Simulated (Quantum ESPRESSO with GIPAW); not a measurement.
## 7Li and 17O NMR of LiTaO3, calculated

Aim: the magnetic shielding of every site in LiTaO3.

Calculated with Quantum ESPRESSO with GIPAW 8.0dev (patched build); DFT, PBEsol, plane-wave PAW (pslibrary 1.0.0 recipes), scalar-relativistic, GIPAW; a patched development version of the program.

## (1) The starting structure

It takes space group Cmcm (No. 63, orthorhombic). The conventional cell has a = 6.751 Å, b = 7.597 Å, c = 5.682 Å, α = 90.00°, β = 90.00°, γ = 90.00°. Ta has 5 O at 1.79 to 1.98 Å nearest. O has 2 Ta at 1.98 Å and 1 Li at 2.13 Å nearest. Nearest to O lie 1 Ta at 1.79 Å and 2 Li at 2.01 Å. Nearest to Li lie 4 O at 2.01 to 2.13 Å. Farther neighbours and most contacts between anions are not listed.

The cell is a computed entry of the Materials Project; it need not be the form that is stable at ambient conditions.

This structure had its atoms relaxed beforehand (DFT, PBEsol, plane-wave PAW (pslibrary 1.0.0 recipes), Quantum ESPRESSO with GIPAW), starting from the database entry, since shieldings follow bond lengths closely.

## (2) Self-consistent run

The shielding is a linear response of the occupied states, which this run provides. It is converged far beyond what an energy needs, since the response uses the wavefunctions themselves. No empty states are asked for: the response is solved without them. The mesh has a spacing of 0.32 Å⁻¹ at most. The PAW files were made with ld1.x from the pslibrary 1.0.0 recipes, with GIPAW reconstruction switched on.

scf.in

```
&control
  calculation = 'scf'
  prefix = 'x'
  outdir = './tmp/'
  pseudo_dir = './'
/
&system
  ibrav = 0
  nat = 10
  ntyp = 3
  ecutwfc = 55
  ecutrho = 330
  nbnd = 34
/
&electrons
  conv_thr = 1.0d-10
  mixing_beta = 0.7
  electron_maxstep = 100
/
ATOMIC_SPECIES
  Ta 180.948 Ta.pbesol-spn-kjpaw_psl.1.0.0-gipaw.UPF
  O 15.999 O.pbesol-n-kjpaw_psl.1.0.0-gipaw.UPF
  Li 6.940 Li.pbesol-sl-kjpaw_psl.1.0.0-gipaw.UPF
CELL_PARAMETERS angstrom
  3.37560000 -3.79849800 0.00000000
  3.37560000 3.79849800 0.00000000
  0.00000000 0.00000000 5.68245500
ATOMIC_POSITIONS crystal
  Ta 0.92324827 0.07675173 0.75000000
  Ta 0.07675173 0.92324827 0.25000000
  O 0.18460338 0.18460338 0.50000000
  O 0.81539662 0.81539662 -0.00000000
  O 0.81539662 0.81539662 0.50000000
  O 0.18460338 0.18460338 0.00000000
  O 0.68762861 0.31237139 0.75000000
  O 0.31237139 0.68762861 0.25000000
  Li 0.50000000 0.50000000 0.50000000
  Li 0.50000000 0.50000000 -0.00000000
K_POINTS automatic
  4 4 4 0 0 0
```

Started as:

```
mpirun -np 4 pw.x -nk 4 -in scf.in > scf.out
```

The program printed:

```text
using ibrav=0 with symmetry is DISCOURAGED, use correct ibrav instead

     bravais-lattice index     =            0
     lattice parameter (alat)  =       9.6029  a.u.
     unit-cell volume          =     983.3893 (a.u.)^3
     number of atoms/cell      =           10
     number of atomic types    =            3
     number of electrons       =        68.00
     number of Kohn-Sham states=           34
     kinetic-energy cutoff     =      55.0000  Ry
     charge density cutoff     =     330.0000  Ry
     scf convergence threshold =      1.0E-10
     mixing beta               =       0.7000
     number of iterations used =            8  plain     mixing
     Exchange-correlation= SLA-PW-PSX-PSC
                           (   1   4  10   8   0   0   0)
[...]
Ta               13.00   180.94800     Ta( 1.00)
     O                 6.00    15.99900     O ( 1.00)
     Li                3.00     6.94000     Li( 1.00)

      8 Sym. Ops., with inversion, found ( 4 have fractional translation)
[...]
number of k points=    21
[...]
Dense  grid:    99515 G-vectors     FFT dimensions: (  60,  60,  64)

     Smooth grid:    54165 G-vectors     FFT dimensions: (  45,  45,  54)

     Check: negative core charge=   -0.000003

     Initial potential from superposition of free atoms

     starting charge      67.9888, renormalised to      68.0000
     Starting wfcs are   54 randomized atomic wfcs

     Self-consistent Calculation

     iteration #  1     ecut=    55.00 Ry     beta= 0.70
     Davidson diagonalization with overlap
     ethr =  1.00E-02,  avg # of iterations =  1.2

     total energy              =   -1711.10865376 Ry
     estimated scf accuracy    <       4.07681167 Ry

     iteration #  2     ecut=    55.00 Ry     beta= 0.70
     Davidson diagonalization with overlap
     ethr =  6.00E-03,  avg # of iterations =  7.6

     total energy              =   -1712.39323604 Ry
     estimated scf accuracy    <       8.69330973 Ry

     iteration #  3     ecut=    55.00 Ry     beta= 0.70
     Davidson diagonalization with overlap
     ethr =  6.00E-03,  avg # of iterations =  2.8

     total energy              =   -1711.66558281 Ry
     estimated scf accuracy    <       2.43105953 Ry

[...]
total energy              =   -1713.60275970 Ry
[...]
iteration # 46     ecut=    55.00 Ry     beta= 0.70
     Davidson diagonalization with overlap
     ethr =  1.02E-12,  avg # of iterations =  2.0

     total energy              =   -1713.60275970 Ry
     estimated scf accuracy    <          8.2E-10 Ry

     iteration # 47     ecut=    55.00 Ry     beta= 0.70
     Davidson diagonalization with overlap
     ethr =  1.02E-12,  avg # of iterations =  6.1

     End of self-consistent calculation
     [one-electron energies left out]

!    total energy              =   -1713.60275970 Ry
     total all-electron energy =    -63332.207987 Ry
     estimated scf accuracy    <          1.2E-11 Ry

     The total energy is the sum of the following terms:
     one-electron contribution =    -267.54720939 Ry
     hartree contribution      =     159.56079384 Ry
     xc contribution           =    -132.07759897 Ry
     ewald contribution        =    -257.03746725 Ry
     one-center paw contrib.   =   -1216.50127793 Ry

     convergence has been achieved in  47 iterations
[...]
JOB DONE.
```

It took 3.6 min on 4 MPI ranks of Arm Neoverse V1, shared host; peak memory 0.88 GiB.

It converged in 47 cycles to an estimated accuracy of 1e-11 Ry, on 21 irreducible k-points.

## (3) Magnetic response

The job finds the current that a weak uniform field induces (applied as a long wave, q_gipaw) and the field that this current makes at each nucleus. On atoms with p or d valence electrons much of the paramagnetic part arises close to the nucleus, where the PAW partial waves rebuild the true states. pawproj makes the reconstruction use the PAW data sets' own projectors.

nmr.in

```
&inputgipaw
  job = 'nmr'
  prefix = 'x'
  tmp_dir = './tmp/'
  restart_mode = 'from_scratch'
  verbosity = 'low'
  q_gipaw = 0.01
  spline_ps = .true.
  conv_threshold = 1.0d-11
  use_nmr_macroscopic_shape = .false.
  pawproj(1) = .true.
  pawproj(2) = .true.
  pawproj(3) = .true.
/
```

Started as:

```
mpirun -np 4 gipaw.x -in nmr.in > nmr.out
```

The program printed:

```text
[banner, memory and clock lines left out]
[a note of our patched build left out]

     Parallelizing q-star over 1 images

     IMPORTANT: XC functional enforced from input :
     Exchange-correlation= PBESOL
                           (   1   4  10   8   0   0   0)
     Any further DFT definition will be discarded
     Please, verify this is what you really want

     Check: negative core charge=   -0.000003
[...]
alpha_pv=    133.8204 eV

     spline_ps is .false., expect some extrapolation errors

     q-space interpolation up to    66.00 Rydberg

     GIPAW job: nmr
     NMR macroscopic correction: no
[...]
Computing the magnetic susceptibility     isolve=0    ethr=  0.1000E-10
     Starting from scratch
     k-point #    1 of    21      pool #  1    cpu time:       1.4
[...]
End of magnetic susceptibility calculation

     f-sum rule (1st term):
           -68.3706          0.0000          0.0000
             0.0000        -68.3156          0.0000
             0.0000          0.0000        -68.3598

     f-sum rule (2nd term):
            -1.6541         -0.0000          0.0000
            -0.0000         -1.7093          0.0000
             0.0000          0.0000         -1.6707

     f-sum rule (should be   -70.0221):
           -70.0248          0.0000          0.0000
             0.0000        -70.0249          0.0000
             0.0000          0.0000        -70.0306

[... susceptibilities left out ...]
     Contributions to the NMR chemical shifts: -------------------------------

     Macroscopic shape contribution in ppm:                    0.00
             0.0000          0.0000          0.0000
             0.0000          0.0000          0.0000
             0.0000          0.0000          0.0000

     Core contribution in ppm:

     Atom  1  Ta  pos: (  0.664271 -0.632749  0.838671)  core sigma:        9173.71
     Atom  2  Ta  pos: (  0.664271  0.632749  0.279557)  core sigma:        9173.71
     Atom  3  O   pos: (  0.245253  0.000000  0.559114)  core sigma:         270.50
     Atom  4  O   pos: (  1.083289  0.000000  0.000000)  core sigma:         270.50
     Atom  5  O   pos: (  1.083289  0.000000  0.559114)  core sigma:         270.50
     Atom  6  O   pos: (  0.245253  0.000000  0.000000)  core sigma:         270.50
     Atom  7  O   pos: (  0.664271 -0.280502  0.838671)  core sigma:         270.50
     Atom  8  O   pos: (  0.664271  0.280502  0.279557)  core sigma:         270.50
     Atom  9  Li  pos: (  0.664271  0.000000  0.559114)  core sigma:           0.00
     Atom 10  Li  pos: (  0.664271  0.000000  0.000000)  core sigma:           0.00

     Bare contribution in ppm:

     Atom  1  Ta  pos: (  0.664271 -0.632749  0.838671)  bare sigma:         -28.10
[...]
Atom  2  Ta  pos: (  0.664271  0.632749  0.279557)  bare sigma:         -28.10
[...]
Atom  3  O   pos: (  0.245253  0.000000  0.559114)  bare sigma:         -39.44
[...]
Atom  4  O   pos: (  1.083289  0.000000  0.000000)  bare sigma:         -39.44
[...]
Atom  5  O   pos: (  1.083289  0.000000  0.559114)  bare sigma:         -39.44
[...]
Atom  6  O   pos: (  0.245253  0.000000  0.000000)  bare sigma:         -39.44
[...]
Atom  7  O   pos: (  0.664271 -0.280502  0.838671)  bare sigma:         -46.75
[...]
Atom  8  O   pos: (  0.664271  0.280502  0.279557)  bare sigma:         -46.75
[...]
Atom  9  Li  pos: (  0.664271  0.000000  0.559114)  bare sigma:          17.24
[...]
Atom 10  Li  pos: (  0.664271  0.000000  0.000000)  bare sigma:          17.24
[...]
Diamagnetic contribution in ppm:

     Atom  1  Ta  pos: (  0.664271 -0.632749  0.838671)  dia sigma:         -73.39
[...]
Atom  2  Ta  pos: (  0.664271  0.632749  0.279557)  dia sigma:         -73.39
[...]
Atom  3  O   pos: (  0.245253  0.000000  0.559114)  dia sigma:          17.47
[...]
Atom  4  O   pos: (  1.083289  0.000000  0.000000)  dia sigma:          17.47
[...]
Atom  5  O   pos: (  1.083289  0.000000  0.559114)  dia sigma:          17.47
[...]
Atom  6  O   pos: (  0.245253  0.000000  0.000000)  dia sigma:          17.47
[...]
Atom  7  O   pos: (  0.664271 -0.280502  0.838671)  dia sigma:          17.35
[...]
Atom  8  O   pos: (  0.664271  0.280502  0.279557)  dia sigma:          17.35
[...]
Atom  9  Li  pos: (  0.664271  0.000000  0.559114)  dia sigma:          70.35
[...]
Atom 10  Li  pos: (  0.664271  0.000000  0.000000)  dia sigma:          70.35
[...]
Paramagnetic contribution in ppm:

     Atom  1  Ta  pos: (  0.664271 -0.632749  0.838671)  para sigma:       -8321.47
[...]
Atom  2  Ta  pos: (  0.664271  0.632749  0.279557)  para sigma:       -8321.47
[...]
Atom  3  O   pos: (  0.245253  0.000000  0.559114)  para sigma:        -160.64
[...]
Atom  4  O   pos: (  1.083289  0.000000  0.000000)  para sigma:        -160.64
[...]
Atom  5  O   pos: (  1.083289  0.000000  0.559114)  para sigma:        -160.64
[...]
Atom  6  O   pos: (  0.245253  0.000000  0.000000)  para sigma:        -160.64
[...]
Atom  7  O   pos: (  0.664271 -0.280502  0.838671)  para sigma:        -178.29
[...]
Atom  8  O   pos: (  0.664271  0.280502  0.279557)  para sigma:        -178.29
[...]
Atom  9  Li  pos: (  0.664271  0.000000  0.559114)  para sigma:          -1.57
[...]
Atom 10  Li  pos: (  0.664271  0.000000  0.000000)  para sigma:          -1.57
[...]
Paramagnetic US occ-occ contribution in ppm:

     Atom  1  Ta  pos: (  0.664271 -0.632749  0.838671)  para_oo sigma:         -45.41
[...]
Atom  2  Ta  pos: (  0.664271  0.632749  0.279557)  para_oo sigma:         -45.41
[...]
Atom  3  O   pos: (  0.245253  0.000000  0.559114)  para_oo sigma:           0.43
[...]
Atom  4  O   pos: (  1.083289  0.000000  0.000000)  para_oo sigma:           0.43
[...]
Atom  5  O   pos: (  1.083289  0.000000  0.559114)  para_oo sigma:           0.43
[...]
Atom  6  O   pos: (  0.245253  0.000000  0.000000)  para_oo sigma:           0.43
[...]
Atom  7  O   pos: (  0.664271 -0.280502  0.838671)  para_oo sigma:          -0.02
[...]
Atom  8  O   pos: (  0.664271  0.280502  0.279557)  para_oo sigma:          -0.02
[...]
Atom  9  Li  pos: (  0.664271  0.000000  0.559114)  para_oo sigma:          -0.01
[...]
Atom 10  Li  pos: (  0.664271  0.000000  0.000000)  para_oo sigma:          -0.01
[...]
Paramagnetic US L_R Q_R contribution in ppm:

     Atom  1  Ta  pos: (  0.664271 -0.632749  0.838671)  para_lq sigma:        2192.15
[...]
Atom  2  Ta  pos: (  0.664271  0.632749  0.279557)  para_lq sigma:        2192.15
[...]
Atom  3  O   pos: (  0.245253  0.000000  0.559114)  para_lq sigma:        -212.35
[...]
Atom  4  O   pos: (  1.083289  0.000000  0.000000)  para_lq sigma:        -212.35
[...]
Atom  5  O   pos: (  1.083289  0.000000  0.559114)  para_lq sigma:        -212.35
[...]
Atom  6  O   pos: (  0.245253  0.000000  0.000000)  para_lq sigma:        -212.35
[...]
Atom  7  O   pos: (  0.664271 -0.280502  0.838671)  para_lq sigma:        -214.25
[...]
Atom  8  O   pos: (  0.664271  0.280502  0.279557)  para_lq sigma:        -214.25
[...]
Atom  9  Li  pos: (  0.664271  0.000000  0.559114)  para_lq sigma:          -0.15
[...]
Atom 10  Li  pos: (  0.664271  0.000000  0.000000)  para_lq sigma:          -0.15
[...]
Total NMR chemical shifts in ppm: ---------------------------------------
     (adopting the Simpson convention for anisotropy and asymmetry)-----------

     Atom  1  Ta  pos: (  0.664271 -0.632749  0.838671)  Total sigma:        2897.49
          1770.0645          0.0000         -0.0000
             0.0000       4793.2772         -0.0000
            -0.0000         -0.0000       2129.1165

     Ta      1    anisotropy:   2843.69    eta:    0.1894
[...]
Atom  2  Ta  pos: (  0.664271  0.632749  0.279557)  Total sigma:        2897.49
[... its tensor is left out ...]
     Atom  3  O   pos: (  0.245253  0.000000  0.559114)  Total sigma:        -124.03
           -75.0408          0.0000          0.0000
             0.0000       -206.9735         36.3808
            -0.0000         62.3948        -90.0704

     O       3    anisotropy:   -151.52    eta:    0.0301
[...]
Atom  4  O   pos: (  1.083289  0.000000  0.000000)  Total sigma:        -124.03
[... its tensor is left out ...]
     Atom  5  O   pos: (  1.083289  0.000000  0.559114)  Total sigma:        -124.03
[... its tensor is left out ...]
     Atom  6  O   pos: (  0.245253  0.000000  0.000000)  Total sigma:        -124.03
[... its tensor is left out ...]
     Atom  7  O   pos: (  0.664271 -0.280502  0.838671)  Total sigma:        -151.46
          -271.6409         -0.0000         -0.0000
            -0.0000        232.3586          0.0000
            -0.0000          0.0000       -415.0906

     O       7    anisotropy:    575.72    eta:    0.3737
[...]
Atom  8  O   pos: (  0.664271  0.280502  0.279557)  Total sigma:        -151.46
[... its tensor is left out ...]
     Atom  9  Li  pos: (  0.664271  0.000000  0.559114)  Total sigma:          85.86
            87.3658         -0.0000          0.0000
            -0.0000         84.4788         -6.9492
             0.0000         -3.5645         85.7368

     Li      9    anisotropy:     -9.07    eta:    0.5021
[...]
Atom 10  Li  pos: (  0.664271  0.000000  0.000000)  Total sigma:          85.86
[... its tensor is left out ...]
```

Run time: 23 min. Hardware: 4 MPI ranks; peak memory 0.52 GiB; 1.5 h of CPU time.

The f-sum rule is met to 0.0085 of 70.0 (0.01 %). Converged shieldings require that this miss be small, but a small miss does not prove them.

From the symmetric part of each tensor, with principal values σ11 ≤ σ22 ≤ σ33: σ_iso is their mean, the span is σ33 − σ11 and the skew 3(σ_iso − σ22)/span. (gipaw.x prints an anisotropy in another convention.)

```
site  atom no.  atoms in cell  σ_iso (ppm)  span (ppm)   skew
  Ta         1              2         2897        3023   0.76
O(1)         3              4       -124.0       153.0  -0.96
O(2)         7              2       -151.5       647.5   0.56
  Li         9              2        85.86       10.59  -0.43
```

The macroscopic shape term is switched off. For a spherical sample the valence susceptibility of this run would add about 3 ppm to every site, a rough estimate, since the susceptibility converges slowly and lacks part of the PAW terms. Differences within the crystal don't depend on it, but shieldings of different compounds can't be compared to better than a few ppm without it.

In this run the largest span among the lighter atoms is that of O(2) (site symmetry m2m), with principal values -415.1, -271.6 and 232.4 ppm.

7Li, 17O and 181Ta also have a quadrupolar coupling here. It is not given: on PAW files the efg job of this gipaw.x leaves out the augmentation charge of neighbouring atoms and can miss by tens of per cent.

## (4) NMR parameters by site

A shielding is counted from the bare nucleus and a shift from a reference compound, with the opposite sign. Here the reference is a mean over several measured solids, with the slope held at one.

Shifts follow from reference lines fitted to measured solids with this functional and these files. 7Li: δ = (87.45 − σ), zero at aqueous Li+, fitted to 8 measured values, from Li2CO3, Li2O, Li2S, Li2Si2O5, LiBr, LiCl, LiF and LiPF6, with a scatter of 0.96 ppm r.m.s., with σ taken with the shape term of a sphere (3.0 ppm here). Kinds of site that fitted badly were split off after the misses were seen, so the scatter is that of the points kept.

Covalently bonded atoms count as neighbours within 1.18 times the sum of their radii. Otherwise a cation's neighbours lie within 1.2 times its shortest bond (1.3 for large cations, each anion's radius taken off where they differ), and an anion's are the cations that count it.

```
site  atom no.  atoms in cell    surroundings     bonds (Å)  δ_iso (ppm)
  Ta         1              2            TaO5  1.79 to 1.98            -
O(1)         3              4  bound to Ta2Li  1.98 to 2.13            -
O(2)         7              2  bound to TaLi2  1.79 to 2.01            -
  Li         9              2            LiO4  2.01 to 2.13        -1.45
```

The 2 O sites spread over 27.4 ppm in shielding, from O(2) (least shielded) to O(1).

## (5) Summary of results

```yaml
7li_shift: -1.45 ppm
17o_shielding_without_shape_term: -151.5, -124.0 ppm
181ta_shielding_without_shape_term: 2897 ppm
```

**Reading.** 7Li has one site (LiO4), with isotropic shift -1.45 ppm. No sound run at another cutoff or mesh is at hand, so convergence rests on the f-sum rule and on experience with these files. Spin-orbit coupling is missing, which matters for Ta and for the light atoms bound to such centres. The scalar-relativistic files are used with non-relativistic response operators, which weighs most on the heavy atoms' own shieldings. This build of gipaw.x prints that it is not audited and that its numbers are no references by themselves. It also reports spline_ps as false although the input sets it; why was not traced. pw.x warned of eigenvalues not converged in some cycles of 2 ground-state runs, which then met the threshold.

[Banner, clock, file and message-heading lines were taken out of the pw.x and gipaw.x logs.]

[Logs are printed without paths, hosts, clocks, repeated set-up lines and the standing remarks that a program may print on its own settings, such as how far it seeks lower states.]

[Hosts, paths, dates, database ids (printed as entryN), source tags and the programs' standing remarks are cut or masked in the printed files.]

[Where no reference line passes its bar on scatter, no shift is given, so a measured shift of this compound may stand uncompared.]
